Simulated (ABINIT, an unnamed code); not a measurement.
# Excitons of Mg3ZnO4 (Pm-3m): kernels and approximations, part 2 of 3

Aim: the absorption spectrum of Mg3ZnO4 (Pm-3m) with electron-hole interaction, and what each part of the kernel does.

ABINIT 10.8.3 and the unnamed code; PBEsol and many-body steps on it, plane waves. Known limits of the many-body steps: not at the basis limit; d shell near the gap, gap tends to lie low; coarse k mesh; bindings not settled in the k mesh.

So far. Step 4 (Self-energy, 2×2×2 mesh, 75 bands, screening to 98 eV): The gap on the mesh goes from 2.10 eV to 4.00 eV, a correction of +1.91 eV. Step 5 (Excitons): The lowest state lies at 4.035 eV, 0.964 eV under the direct gap.

## (6) Triplet (no exchange term)

Level of this step: Bethe-Salpeter equation on PBEsol with a scissors shift, plane waves, norm-conserving pseudopotentials (ABINIT).

run.abi reads:

```
acell 3*1.0 Angstrom
rprim 
  4.280077750000 0.000000000000 0.000000000000
  0.000000000000 4.280077750000 0.000000000000
  0.000000000000 0.000000000000 4.280077750000
ntypat 3
znucl 12 30 8
natom 8
typat 1 1 1 2 3 3 3 3
xred 
  0.000000000000 0.500000000000 0.500000000000
  0.500000000000 0.000000000000 0.500000000000
  0.500000000000 0.500000000000 0.000000000000
  0.000000000000 0.000000000000 0.000000000000
  0.500000000000 0.000000000000 0.000000000000
  0.500000000000 0.500000000000 0.500000000000
  0.000000000000 0.000000000000 0.500000000000
  0.000000000000 0.500000000000 0.000000000000
pp_dirpath "pseudos"
pseudos "Mg.upf, Zn.upf, O.upf"
ecut 38
ngkpt 2 2 2
nshiftk 1
shiftk 0 0 0
kptopt 1
chksymbreak 0
istwfk *1
occopt 1
irdwfk 1
optdriver 99
bs_calctype 1
mbpt_sciss 1.907 eV
bs_loband 29
nband 39
bs_exchange_term 0
bs_coulomb_term 11
bs_coupling 0
bs_algorithm 1
bs_freq_mesh 0 9 0.05 eV
zcut 0.15 eV
ecuteps 3.6
ecutwfn 19
inclvkb 2
irdscr 1
indata_prefix "in"
outdata_prefix "out"
tmpdata_prefix "tmp"
```

Started as:

```console
$ OMP_NUM_THREADS=1 mpirun -n 4 abinit run.abi > log
```

Numbers of over 12 decimals in the logs are rounded to 6 here.

The program printed:

```text
.Version 10.8.3 of ABINIT. v10.8.2 released Aug 2026.

 Symmetries : space group Pm -3 m (#221); Bravais cP (primitive cubic)
[... echo of the input left out ...]
== DATASET  1 ==================================================================
-   mpi_nproc: 4, omp_nthreads: 1 (-1 if OMP is not activated)

--- !DatasetInfo
iteration_state: {dtset: 1, }
dimensions: {natom: 8, nkpt: 4, mband: 39, nsppol: 1, nspinor: 1, nspden: 1, mpw: 2176, }
cutoff_energies: {ecut:  19.0, pawecutdg:  -1.0, }
electrons: {nelect:   7.40000000E+01, charge:   0.00000000E+00, occopt:   1.00000000E+00, tsmear:   1.00000000E-02, }

 Exciton: Calculation of dielectric properties by solving the Bethe-Salpeter equation
 in frequency domain and reciprocal space on a transitions basis set.
 Based on a program developed by L. Reining, V. Olevano, F. Sottile,
 S. Albrecht, and G. Onida. Incorporated in ABINIT by M. Giantomassi.

.Using double precision arithmetic ; gwpc =  8

[... cell and pseudopotentials left out ...]
--------------------------------------------------------------------------------

 ==== K-mesh for the wavefunctions ====
 Number of points in the irreducible wedge :     4
[... list of points left out ...]
 Together with 48 symmetry operations and time-reversal symmetry
 yields     8 points in the full Brillouin Zone.

 ==== Q-mesh for the screening function ====
 Number of points in the irreducible wedge :     4
[... list of points left out ...]
 Together with 48 symmetry operations and time-reversal symmetry
 yields     8 points in the full Brillouin Zone.

 vcoul_init : cutoff-mode = AUXILIARY_FUNCTION
 q-points for optical limit:   1
     1)      0.000010    0.000020    0.000030
 setmesh: FFT mesh size selected  =    24x   24x   24
          total number of points  =        13824
[...]
q = (  0.000000  0.000000  1.287273) [r.l.u.]
 Number of electrons calculated from density =   73.7160; Expected =   74.0000
 average of density, n =  0.139319
 r_s =    1.1966
 omega_plasma =   36.0048 [eV]

. Writing resonant excitonic Hamiltonian on file out_BSR; file size=   0.00 [Gb].
 Direct diagonalization of the resonant excitonic Hamiltonian, Matrix size= 144
. Using LAPACK sequential version.
 Excitonic eigenvalues in eV up to n=   32
   3.99369   3.99425   3.99463   5.22019   5.22186   5.22339   5.41252   5.41613
   5.41877   6.90401   6.94806   6.98993   7.01147   7.64271   7.64272   7.69320
   7.69354   7.69482   7.70600   7.70644   7.70656   7.71663   7.71750   7.71770
   7.96202   7.98443   7.99336   8.06528   8.07785   8.08274   8.11633   8.34117

 First excitonic eigenvalue=    3.99 [eV]
 Last  excitonic eigenvalue=   11.82 [eV]

 GW  direct gap       5.00  0.00 [eV]
 EXC direct gap       3.99  0.00 [eV]
 EXC binding energy   1.01  0.00 [eV]

 Excitonic eigenvalues up to the GW energy gap [eV]
  1 (  3.99  0.00)
  2 (  3.99  0.00)
  3 (  3.99  0.00)

 Macroscopic dielectric function:
 omega [eV] <KS_RPA_nlf>  <GW_RPA_nlf>  <BSE>
   0.0000   2.9443   0.0000   2.3445   0.0000   2.7203   0.0000
   0.0500   2.9446   0.0020   2.3446   0.0005   2.7205   0.0012
   0.1000   2.9456   0.0040   2.3449   0.0011   2.7211   0.0023
[...]
0.4000   2.9657   0.0165   2.3503   0.0043   2.7327   0.0094
   0.4500   2.9715   0.0187   2.3518   0.0049   2.7360   0.0106

 Writing KS-RPA macroscopic dielectric function without local fields to file: out_RPA_NLF_MDF
 Writing GW-RPA macroscopic dielectric function without local fields to file: out_GW_NLF_MDF
 Writing EXC Macroscopic dielectric function to file: out_EXC_MDF

== END DATASET(S) ==============================================================
================================================================================

 -outvars: echo values of variables after computation  --------
           etotal      0.0000000000E+00
            nband          39
             nkpt           4
          spgroup         221
 [... the other variables as echoed above ...]

 Calculation completed.
```

The lowest triplet lies at 3.994 eV; without spin-orbit coupling triplets are dark, so no spectrum is read.

## (7) Beyond Tamm-Dancoff

Edit run.abi of step 6 so:

```diff
@@ -34,5 +34,5 @@
 nband 39
-bs_exchange_term 0
+bs_exchange_term 1
 bs_coulomb_term 11
-bs_coupling 0
+bs_coupling 1
 bs_algorithm 1
```

The program printed:

```text
.Version 10.8.3 of ABINIT. v10.8.2 released Aug 2026.

 Symmetries : space group Pm -3 m (#221); Bravais cP (primitive cubic)
[... echo of the input left out ...]
== DATASET  1 ==================================================================
-   mpi_nproc: 4, omp_nthreads: 1 (-1 if OMP is not activated)

--- !DatasetInfo
iteration_state: {dtset: 1, }
dimensions: {natom: 8, nkpt: 4, mband: 39, nsppol: 1, nspinor: 1, nspden: 1, mpw: 2176, }
cutoff_energies: {ecut:  19.0, pawecutdg:  -1.0, }
electrons: {nelect:   7.40000000E+01, charge:   0.00000000E+00, occopt:   1.00000000E+00, tsmear:   1.00000000E-02, }

 Exciton: Calculation of dielectric properties by solving the Bethe-Salpeter equation
 in frequency domain and reciprocal space on a transitions basis set.
 Based on a program developed by L. Reining, V. Olevano, F. Sottile,
 S. Albrecht, and G. Onida. Incorporated in ABINIT by M. Giantomassi.

.Using double precision arithmetic ; gwpc =  8

[... cell and pseudopotentials left out ...]
--------------------------------------------------------------------------------

 ==== K-mesh for the wavefunctions ====
 Number of points in the irreducible wedge :     4
[... list of points left out ...]
 Together with 48 symmetry operations and time-reversal symmetry
 yields     8 points in the full Brillouin Zone.

 ==== Q-mesh for the screening function ====
 Number of points in the irreducible wedge :     4
[... list of points left out ...]
 Together with 48 symmetry operations and time-reversal symmetry
 yields     8 points in the full Brillouin Zone.

 vcoul_init : cutoff-mode = AUXILIARY_FUNCTION
 q-points for optical limit:   1
     1)      0.000010    0.000020    0.000030
 setmesh: FFT mesh size selected  =    24x   24x   24
          total number of points  =        13824
[...]
q = (  1.287273  0.000000  0.000000) [r.l.u.]
 q = (  0.000000  1.287273  0.000000) [r.l.u.]
 q = (  0.000000  0.000000  1.287273) [r.l.u.]
 q = (  1.287273  0.000000  0.000000) [r.l.u.]
 q = (  0.000000  1.287273  0.000000) [r.l.u.]
 q = (  0.000000  0.000000  1.287273) [r.l.u.]
 Number of electrons calculated from density =   73.7160; Expected =   74.0000
 average of density, n =  0.139319
 r_s =    1.1966
 omega_plasma =   36.0048 [eV]

. Writing resonant excitonic Hamiltonian on file out_BSR; file size=   0.00 [Gb].
. Writing coupling excitonic Hamiltonian on file out_BSC; file size=   0.00 [Gb].
. Direct diagonalization of the full excitonic Hamiltonian, Matrix size= 288
. Using LAPACK sequential version to solve FHv = ev with H positive definite.
 First excitonic eigenvalue:    4.04 [eV].
 Last  excitonic eigenvalue:   11.83 [eV].

 GW  direct gap       5.00  0.00 [eV]
 EXC direct gap       4.04  0.00 [eV]
 EXC binding energy   0.96  0.00 [eV]

 Excitonic eigenvalues up to the GW energy gap [eV]
145 (  4.04  0.00)
146 (  4.04  0.00)
147 (  4.04  0.00)

 Macroscopic dielectric function:
 omega [eV] <KS_RPA_nlf>  <GW_RPA_nlf>  <BSE>
   0.0000   2.9443   0.0000   2.3445   0.0000   2.6580  -0.0000
   0.0500   2.9446   0.0020   2.3446   0.0005   2.6582   0.0011
   0.1000   2.9456   0.0040   2.3449   0.0011   2.6587   0.0021
[...]
0.4000   2.9657   0.0165   2.3503   0.0043   2.6694   0.0087
   0.4500   2.9715   0.0187   2.3518   0.0049   2.6725   0.0098

 Writing KS-RPA macroscopic dielectric function without local fields to file: out_RPA_NLF_MDF
 Writing GW-RPA macroscopic dielectric function without local fields to file: out_GW_NLF_MDF
 Writing EXC Macroscopic dielectric function to file: out_EXC_MDF

== END DATASET(S) ==============================================================
================================================================================

 -outvars: echo values of variables after computation  --------
           etotal      0.0000000000E+00
            nband          39
             nkpt           4
          spgroup         221
 [... the other variables as echoed above ...]

 Calculation completed.
```

Numbers from this step:

```
direct gap of the transition levels              : 4.999 eV
transitions in the window                        : 144
lowest state                                     : 4.04 eV
binding of the lowest state below the direct gap : 0.9588 eV
Coulomb term of one mesh cell                    : 1.080 eV
```

The binding is 0.89 times the screened Coulomb term of one mesh cell (1.08 eV), so it is not shown settled.

The lowest state lies at 4.040 eV, 0.959 eV under the direct gap.

The ε₂ has structure finer than the step of the table below, so its rows give means over 0.25 eV, whole bins alone (the curve runs from 0 to 9 eV). Peaks (eV: height): BSE 4.050: 13.0, 6.950: 3.62, 8.050: 5.35; no electron-hole interaction 5.000: 11.4, 8.000: 3.14; Kohn-Sham, no shift 3.100: 11.4, 6.100: 3.11, 7.600: 5.07.

Mean over the three Cartesian directions of q; broadening 0.15 eV; transition window only. Limits: finite bands, cutoff and mesh; d shell near the gap, gap tends to lie low; coarse k mesh; exciton not shown settled in the k mesh. ε₂ against photon energy; means over each step:

| photon energy (eV) | BSE | no electron-hole interaction | Kohn-Sham, no shift |
| --- | --- | --- | --- |
| 0.25 | 0.00537 | 0.00270 | 0.0102 |
| 0.50 | 0.0110 | 0.00545 | 0.0210 |
| 0.75 | 0.0171 | 0.00837 | 0.0336 |
| 1.00 | 0.0239 | 0.0115 | 0.0490 |
| 1.25 | 0.0319 | 0.0150 | 0.0693 |
| 1.50 | 0.0417 | 0.0189 | 0.0981 |
| 1.75 | 0.0542 | 0.0235 | 0.142 |
| 2.00 | 0.0707 | 0.0289 | 0.218 |
| 2.25 | 0.0938 | 0.0356 | 0.366 |
| 2.50 | 0.128 | 0.0441 | 0.731 |
| 2.75 | 0.182 | 0.0551 | 2.06 |
| 3.00 | 0.279 | 0.0701 | 7.98 |
| 3.25 | 0.476 | 0.0914 | 5.97 |
| 3.50 | 0.992 | 0.123 | 1.53 |
| 3.75 | 3.09 | 0.176 | 0.664 |
| 4.00 | 10.3 | 0.270 | 0.460 |
| 4.25 | 5.17 | 0.470 | 0.637 |
| 4.50 | 1.42 | 1.03 | 1.34 |
| 4.75 | 0.677 | 3.50 | 0.624 |
| 5.00 | 0.510 | 9.32 | 0.299 |
| 5.25 | 0.819 | 3.48 | 0.263 |
| 5.50 | 1.42 | 1.06 | 0.341 |
| 5.75 | 0.567 | 0.553 | 0.712 |
| 6.00 | 0.325 | 0.470 | 2.31 |
| 6.25 | 0.330 | 0.918 | 1.73 |
| 6.50 | 0.520 | 1.20 | 0.844 |
| 6.75 | 1.50 | 0.435 | 1.33 |
| 7.00 | 3.03 | 0.274 | 2.42 |
| 7.25 | 1.25 | 0.280 | 3.50 |
| 7.50 | 1.08 | 0.421 | 4.03 |
| 7.75 | 2.25 | 1.12 | 3.80 |
| 8.00 | 4.46 | 2.61 | 3.77 |
| 8.25 | 3.03 | 1.16 | 2.66 |
| 8.50 | 3.19 | 0.921 | 1.31 |
| 8.75 | 2.70 | 1.61 | 0.974 |

## (8) Dielectric constant by perturbation theory

This step: unnamed code; DFT, PBEsol, linear response to an electric field, plane waves, PAW.

ε∞ sets how strongly the crystal screens. Perturbation theory gives it with local fields and without a sum over empty bands.

input.yaml reads:

```yaml
crystal:
  lattice:
    - [4.28007775, 0.0, 0.0]
    - [0.0, 4.28007775, 0.0]
    - [0.0, 0.0, 4.28007775]
  atoms:
    - { symbol: Mg, position: [0.0, 0.5, 0.5] }
    - { symbol: Mg, position: [0.5, 0.0, 0.5] }
    - { symbol: Mg, position: [0.5, 0.5, 0.0] }
    - { symbol: Zn, position: [0.0, 0.0, 0.0] }
    - { symbol: O, position: [0.5, 0.0, 0.0] }
    - { symbol: O, position: [0.5, 0.5, 0.5] }
    - { symbol: O, position: [0.0, 0.0, 0.5] }
    - { symbol: O, position: [0.0, 0.5, 0.0] }
kpoints:
  mp_grid: { grid: [6, 6, 6] }
hamiltonian:
  xc: pbesol
scf:
  occupations: { method: fixed }
dielectric: {}
```

Started as:

```console
$ dft run input.yaml --threads 4 --pin off --max-ram 7372MiB --backend cpu --events-out ev --progress --plain --runs-dir out
```

The program printed:

```text
Engine: dft, aarch64-unknown-linux-gnu
Pseudopotentials: kind: paw
Pseudopotential: Mg, paw, valence charge 10, recommended cutoff 420 eV (normal), Mg.paw
Pseudopotential: Zn, paw, valence charge 12, recommended cutoff 420 eV (normal), Zn.paw
Pseudopotential: O, paw, valence charge 6, recommended cutoff 420 eV (normal), O.paw
Functional definition: PBEsol
  exchange = pbesol_x
  correlation = pbesol_c
[...]
site 4:
[...]
site 5:
[...]
site 6:
[...]
0.00000    0.00000   -2.54027
    site 7:
        -1.95798   -0.00000    0.00000
         0.00000   -2.54027    0.00000
        -0.00000    0.00000   -1.95798
  Z* charge neutrality: 4.550e-3 e pre-enforcement
  solved inside a basis spanned on kpoints, on 6×6×6 k-points, its susceptibility summed on 10×10×10: ε∞ is read to err by 1.1e-2, Z* by 1.4e-2 e (field_mesh: kpoints solves on kpoints); Z* is corrected for what the basis lacks
[key lines of the parts left out:]
SCF converged after 10 iterations
Free energy (F): -11269.520954 eV
Fermi energy:    8.747729 eV
```

Wall time 25 s (4 threads); peak memory 0.78 GiB.

The field response gives a mean ε∞ of 3.87, which the model screening below takes as its input.

## (9) Model screening

This step: ABINIT 10.8.3; Bethe-Salpeter equation on PBEsol with a scissors shift, plane waves, norm-conserving pseudopotentials.

Edit run.abi of step 7 so:

```diff
@@ -32,9 +32,9 @@
 mbpt_sciss 1.907 eV
-bs_loband 29
-nband 39
+bs_loband 24
+nband 41
 bs_exchange_term 1
-bs_coulomb_term 11
-bs_coupling 1
-bs_algorithm 1
-bs_freq_mesh 0 9 0.05 eV
+bs_coulomb_term 21
+bs_coupling 0
+bs_algorithm 2
+bs_freq_mesh 0 11 0.1 eV
 zcut 0.15 eV
@@ -43,3 +43,6 @@
 inclvkb 2
-irdscr 1
+mdf_epsinf 3.87
+irdden 1
+bs_haydock_niter 300
+bs_haydock_tol -0.02 0
 indata_prefix "in"
```

Started as:

```console
$ OMP_NUM_THREADS=1 mpirun -n 4 abinit run.abi > log
```

The program printed:

```text
.Version 10.8.3 of ABINIT. v10.8.2 released Aug 2026.

 Symmetries : space group Pm -3 m (#221); Bravais cP (primitive cubic)
[... echo of the input left out ...]
== DATASET  1 ==================================================================
-   mpi_nproc: 4, omp_nthreads: 1 (-1 if OMP is not activated)

--- !DatasetInfo
iteration_state: {dtset: 1, }
dimensions: {natom: 8, nkpt: 4, mband: 41, nsppol: 1, nspinor: 1, nspden: 1, mpw: 2176, }
cutoff_energies: {ecut:  19.0, pawecutdg:  -1.0, }
[...]
0.1000   3.5229   0.0043   2.8183   0.0012   3.3428   0.0028
   0.2000   3.5271   0.0085   2.8195   0.0024   3.3456   0.0055
[...]
0.8000   3.6166   0.0382   2.8440   0.0100   3.4024   0.0237
   0.9000   3.6439   0.0444   2.8511   0.0114   3.4193   0.0272

== END DATASET(S) ==============================================================
================================================================================

 -outvars: echo values of variables after computation  --------
           etotal      0.0000000000E+00
            nband          41
             nkpt           4
          spgroup         221
 [... the other variables as echoed above ...]

 Calculation completed.
```

Numbers from this step:

```
direct gap of the transition levels : 4.999 eV
transitions in the window           : 448
Coulomb term of one mesh cell       : 1.235 eV
```

The ε₂ has structure finer than the step of the table below, so its rows give means over 0.25 eV, whole bins alone (the curve runs from 0 to 10.9 eV). Peaks (eV: height): BSE 3.900: 13.8, 6.800: 6.64, 7.900: 7.45, 8.400: 6.50; no electron-hole interaction 5.000: 11.4, 8.000: 4.66, 9.500: 8.50; Kohn-Sham, no shift 3.100: 11.4, 6.100: 4.62, 7.600: 8.54, 10.800: 3.11.

Mean over the three Cartesian directions of q; broadening 0.15 eV; transition window only. Limits: finite bands, cutoff and mesh; d shell near the gap, gap tends to lie low; coarse k mesh; exciton not shown settled in the k mesh. Table of ε₂ by photon energy; means over each step:

```
photon energy (eV)      BSE  no electron-hole interaction  Kohn-Sham, no shift
              0.25  0.00693                       0.00301               0.0108
              0.50   0.0142                       0.00612               0.0223
              0.75   0.0221                       0.00936               0.0355
              1.00   0.0310                        0.0128               0.0516
              1.25   0.0415                        0.0166               0.0727
              1.50   0.0544                        0.0209                0.102
              1.75   0.0710                        0.0259                0.148
              2.00   0.0935                        0.0318                0.225
              2.25    0.126                        0.0389                0.376
              2.50    0.175                        0.0478                0.756
              2.75    0.258                        0.0594                 2.16
              3.00    0.418                        0.0749                 7.74
              3.25    0.793                        0.0969                 6.05
              3.50     2.09                         0.130                 1.60
              3.75     7.99                         0.183                0.689
              4.00     8.87                         0.279                0.487
              4.25     2.42                         0.483                0.681
              4.50    0.954                          1.07                 1.32
              4.75    0.614                          3.68                0.683
              5.00    0.735                          8.93                0.355
              5.25     1.58                          3.65                0.339
              5.50     1.07                          1.11                0.477
              5.75    0.508                         0.578                 1.07
              6.00    0.489                         0.502                 3.31
              6.25    0.745                         0.958                 2.57
              6.50     2.00                          1.20                 1.16
              6.75     5.28                         0.490                 1.56
              7.00     2.88                         0.336                 2.78
              7.25     1.55                         0.373                 4.27
              7.50     2.75                         0.606                 6.48
              7.75     5.29                          1.71                 6.53
              8.00     5.63                          3.72                 5.88
              8.25     5.31                          1.72                 3.47
              8.50     6.03                          1.19                 1.73
              8.75     3.12                          1.87                 1.40
              9.00     1.26                          3.57                 1.87
              9.25    0.757                          4.63                 2.23
              9.50    0.610                          7.34                 2.15
              9.75    0.885                          5.96                 1.95
             10.00     1.53                          5.30                 1.46
             10.25     1.71                          2.54                 1.40
             10.50     1.28                          1.58                 1.37
             10.75     1.18                          1.38                 2.49
```

[end of part 2 of 3]

[Paths, hosts, dates, memory and timing lines, banners, echoed tables and standing remarks are left out of the program output.]

[Logs are printed without paths, hosts, clocks, repeated set-up lines and the standing remarks that a program may print on its own settings, such as how far it seeks lower states.]

[Runs of the session that timed out or met a known fault of the program may be left out.]

[Hosts, paths, dates, database ids (printed as entryN), source tags and the programs' standing remarks are cut or masked in the printed files.]

[G0W0 gaps are taken among the corrected bands and points alone; a level outside them can change the order at an edge.]

[Where the unnamed code stands beside ABINIT at settings called matched, ABINIT's density can come from a denser mesh and the files from another edition; pairs whose starting gaps differed by over 0.03 eV were left out, so agreement reads better than it is.]
